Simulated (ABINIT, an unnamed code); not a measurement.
# NaHO (R3m): G0W0 on several meshes in ABINIT, part 2 of 2

How does the mesh move the gap of NaHO (R3m)?

ABINIT 10.8.3.22 (patched build); LDA and many-body steps on it, plane waves. Known limits of the many-body steps: not at the basis limit; coarse k mesh.

So far. Step 4 (4×4×4): The gap on the mesh goes from 3.07 eV to 5.98 eV, a correction of +2.91 eV. Step 5 (Empty states on the mesh, 6×6×6 mesh, 33 bands): On this mesh the gap is 3.075 eV.

### Step 6. Screening, 6×6×6 mesh, 29 bands, screening to 114.3 eV

This step: RPA screening on LDA, plane waves, norm-conserving pseudopotentials.

Contents of run.abi:

```
acell 3*1.0 Angstrom
rprim 
  1.905653384186 1.100229494321 2.540512334809
  -1.905653384186 1.100229494321 2.540512334809
  -0.000000000000 -2.200458988704 2.540512334782
ntypat 3
znucl 11 1 8
natom 3
typat 1 2 3
xred 
  0.014030000000 0.014030000000 0.014030000000
  0.613306000000 0.613306000000 0.613306000000
  0.485869000000 0.485869000000 0.485869000000
pp_dirpath "pseudos"
pseudos "Na.upf, H.upf, O.upf"
ecut 38
ngkpt 6 6 6
nshiftk 1
shiftk 0 0 0
kptopt 1
chksymbreak 0
istwfk *1
occopt 1
irdwfk 1
optdriver 3
nband 29
ecuteps 4.2
inclvkb 2
awtr 1
symchi 1
indata_prefix "in"
outdata_prefix "out"
tmpdata_prefix "tmp"
```

Launch:

```sh
abinit run.abi > log
```

Numbers of over 12 decimals in the logs are rounded to 6 here.

Log:

```text
.Version 10.8.3.22 of ABINIT. v10.8.2 released Aug 2026.

 Symmetries : space group R3 m (#160); Bravais hR (rhombohedral)
[... echo of the input left out ...]
== DATASET  1 ==================================================================
-   mpi_nproc: 1, omp_nthreads: -1 (-1 if OMP is not activated)

--- !DatasetInfo
iteration_state: {dtset: 1, }
dimensions: {natom: 3, nkpt: 32, mband: 29, nsppol: 1, nspinor: 1, nspden: 1, mpw: 2432, }
cutoff_energies: {ecut:  38.0, pawecutdg:  -1.0, }
electrons: {nelect:   1.60000000E+01, charge:   0.00000000E+00, occopt:   1.00000000E+00, tsmear:   1.00000000E-02, }

 SCREENING: Calculation of the susceptibility and dielectric matrices

 Based on a program developped by R.W. Godby, V. Olevano, G. Onida, and L. Reining.
 Incorporated in ABINIT by V. Olevano, G.-M. Rignanese, and M. Torrent.
.Using double precision arithmetic ; gwpc =  8

[... cell and pseudopotentials left out ...]
--------------------------------------------------------------------------------

 ==== K-mesh for the wavefunctions ====
 Number of points in the irreducible wedge :    32
[... list of points left out ...]
 Together with  6 symmetry operations and time-reversal symmetry
 yields   216 points in the full Brillouin Zone.

 ==== Q-mesh for the screening function ====
 Number of points in the irreducible wedge :    32
[... list of points left out ...]
 Together with  6 symmetry operations and time-reversal symmetry
 yields   216 points in the full Brillouin Zone.

 setmesh: FFT mesh size selected  =    24x   24x   24
          total number of points  =        13824

 vcoul_init : cutoff-mode = AUXILIARY_FUNCTION
 q-points for optical limit:   1
     1)      0.000010    0.000020    0.000030

- screening: taking advantage of time-reversal symmetry
- Maximum band index for partially occupied states nbvw = 8
- Remaining bands to be divided among processors   nbcw = 21
- Number of bands treated by each node ~21

 Number of electrons calculated from density =   16.0000; Expected =   16.0000
 average of density, n =  0.074186
 r_s =    1.4764
 omega_plasma =   26.2735 [eV]

 calculating chi0 at frequencies [eV] :
  1    0.000000E+00    0.000000E+00
  2    0.000000E+00    2.627347E+01

--------------------------------------------------------------------------------
  q-point number  1        q = ( 0.000000, 0.000000, 0.000000) [r.l.u.]
--------------------------------------------------------------------------------
[... chi0 elements left out ...]
 For q-point:  0.000010 0.000020 0.000030
  dielectric constant =   2.3147
  dielectric constant without local fields =   2.5253

  Average fulfillment of the sum rule on Im[epsilon] for q-point    1 :     26.17  [%]
[... wings left out ...]
  q-point number  2        q = ( 0.166667, 0.000000, 0.000000) [r.l.u.]
--------------------------------------------------------------------------------
[... chi0 elements left out ...]
  Average fulfillment of the sum rule on Im[epsilon] for q-point    2 :     45.85  [%]

 [... 30 further q-points ...]
```

This step gave:

```yaml
eps_infinity_with_local_fields_on_this_mesh_along_the_program_s_q_direction: 2.315
the_same_without_local_fields: 2.525
plasma_frequency: 26.27 eV
plane_waves_in_the_screening_matrix: 89
```

### Step 7. 6×6×6

This step: G0W0 on LDA, plane waves, norm-conserving pseudopotentials.

run.abi: that of step 6 with these lines changed.

```diff
@@ -24,8 +24,15 @@
 irdwfk 1
-optdriver 3
+optdriver 4
 nband 29
+gwcalctyp 0
+ecutsigx 38
+symsigma 1
+nkptgw 1
+kptgw 
+  0.0000000000 0.0000000000 0.0000000000
+bdgw 
+  7 11
 ecuteps 4.2
-inclvkb 2
-awtr 1
-symchi 1
+irdscr 1
+ppmodel 1
 indata_prefix "in"
```

Launch:

```sh
abinit run.abi > log
```

Log:

```text
.Version 10.8.3.22 of ABINIT. v10.8.2 released Aug 2026.

 Symmetries : space group R3 m (#160); Bravais hR (rhombohedral)
[... echo of the input left out ...]
== DATASET  1 ==================================================================
-   mpi_nproc: 1, omp_nthreads: -1 (-1 if OMP is not activated)

--- !DatasetInfo
iteration_state: {dtset: 1, }
dimensions: {natom: 3, nkpt: 32, mband: 29, nsppol: 1, nspinor: 1, nspden: 1, mpw: 2432, }
cutoff_energies: {ecut:  38.0, pawecutdg:  -1.0, }
electrons: {nelect:   1.60000000E+01, charge:   0.00000000E+00, occopt:   1.00000000E+00, tsmear:   1.00000000E-02, }

 SIGMA: Calculation of the GW corrections

 Based on a program developped by R.W. Godby, V. Olevano, G. Onida, and L. Reining.
 Incorporated in ABINIT by V. Olevano, G.-M. Rignanese, and M. Torrent.
.Using double precision arithmetic ; gwpc =  8

[... cell and pseudopotentials left out ...]
--------------------------------------------------------------------------------

 ==== K-mesh for the wavefunctions ====
 Number of points in the irreducible wedge :    32
[... list of points left out ...]
 Together with  6 symmetry operations and time-reversal symmetry
 yields   216 points in the full Brillouin Zone.

 ==== Q-mesh for screening function ====
 Number of points in the irreducible wedge :    32
[... list of points left out ...]
 Together with  6 symmetry operations and time-reversal symmetry
 yields   216 points in the full Brillouin Zone.

 vcoul_init : cutoff-mode = AUXILIARY_FUNCTION
 q-points for optical limit:   1
     1)      0.000010    0.000020    0.000030
 setmesh: FFT mesh size selected  =    36x   36x   36
          total number of points  =        46656

 Number of electrons calculated from density =   16.0000; Expected =   16.0000
[...]
number of q-points in IBZ                          32
 number of symmetry operations                       6
 number of k-points in BZ                          216
 number of q-points in BZ                          216
 number of frequencies for dSigma/dE                 9
 frequency step for dSigma/dE [eV]                0.25
 number of omega for Sigma on real axis              0
 max omega for Sigma on real axis  [eV]           0.00
 zcut for avoiding poles [eV]                     0.10

 EPSILON^-1 parameters (SCR file):
 dimension of the eps^-1 matrix on file             89
 dimension of the eps^-1 matrix used                89
 number of plane-waves for wavefunctions          2413
 number of bands                                    29
 number of q-points in IBZ                          32
 number of frequencies                               2
 number of real frequencies                          1
 number of imag frequencies                          1

 matrix elements of self-energy operator (all in [eV])

 Perturbative Calculation

--- !SelfEnergy_ee
iteration_state: {dtset: 1, }
kpoint     : [   0.000,    0.000,    0.000, ]
spin       : 1
KS_gap     :    3.075
QP_gap     :    5.963
Delta_QP_KS:    2.888
data: !SigmaeeData |
     Band     E0 <VxcDFT>   SigX SigC(E0)      Z dSigC/dE  Sig(E)    E-E0       E
        7  -0.702 -18.926 -24.886   4.390   0.786  -0.272 -20.161  -1.235  -1.937
        8  -0.702 -18.926 -24.886   4.390   0.786  -0.272 -20.161  -1.235  -1.937
        9   2.373 -10.281  -5.815  -2.554   0.865  -0.157  -8.628   1.653   4.026
       10  12.151  -7.752  -2.344  -3.165   0.864  -0.157  -5.813   1.939  14.091
       11  12.151  -7.752  -2.344  -3.165   0.864  -0.157  -5.813   1.939  14.091

== END DATASET(S) ==============================================================
================================================================================

 -outvars: echo values of variables after computation  --------
           etotal      0.0000000000E+00
            nband          29
             nkpt          32
          spgroup         160
 [... the other variables as echoed above ...]

 Calculation completed.
```

This step gave:

| Quantity | Value |
| --- | --- |
| G0W0 gap on the points computed | 5.963 eV |
| starting gap on the mesh | 3.075 eV |
| k of the valence top | 0, 0, 0 |
| k of the conduction bottom | 0, 0, 0 |
| Z at the valence top | 0.786 |
| Z at the conduction bottom | 0.865 |
| least direct G0W0 gap on the computed points | 5.963 eV |

Against G0W0 in ABINIT (4×4×4 mesh, 29 bands, screening to 114.3 eV, Godby-Needs plasmon pole), the gap moves by −0.017 eV.

### Step 8. The runs together

| run | mesh | bands | screening cutoff (eV) | DFT gap (eV) | gap on the mesh (eV) | direct (eV) | ε∞ used |
| --- | --- | --- | --- | --- | --- | --- | --- |
| 4×4×4 | 4×4×4 | 29 | 114.3 | 3.075 | 5.980 | 5.980 | 2.36 |
| 6×6×6 | 6×6×6 | 29 | 114.3 | 3.075 | 5.963 | 5.963 | 2.31 |

### Step 9. What came out

| Quantity | Value |
| --- | --- |
| 4×4×4 | 5.980 eV |
| 6×6×6 | 5.963 eV |
| known limits | not at the basis limit; coarse k mesh |

In words: 6×6×6: −0.017 eV against 4×4×4. Bands and cutoff are finite, so the gap is not at the basis limit. The miss can reach some tenths of an eV and take either sign; the mesh is an error of its own. In the G0W0 runs levels were corrected at 1 k point alone, so a gap called «on the mesh» is the least over those, and an edge elsewhere would be missed. The 4×4×4 mesh is coarse for this cell, which bears on the long-range parts of exchange and screening.

[Paths, hosts, dates, memory and timing lines, banners, echoed tables and standing remarks are left out of the program output.]

[Logs are printed without paths, hosts, clocks, repeated set-up lines and the standing remarks that a program may print on its own settings, such as how far it seeks lower states.]

[Runs of the session that timed out or met a known fault of the program may be left out.]

[Hosts, paths, dates, database ids (printed as entryN), source tags and the programs' standing remarks are cut or masked in the printed files.]

[G0W0 gaps are taken among the corrected bands and points alone; a level outside them can change the order at an edge.]

[Where the unnamed code stands beside ABINIT at settings called matched, ABINIT's density can come from a denser mesh and the files from another edition; pairs whose starting gaps differed by over 0.03 eV were left out, so agreement reads better than it is.]
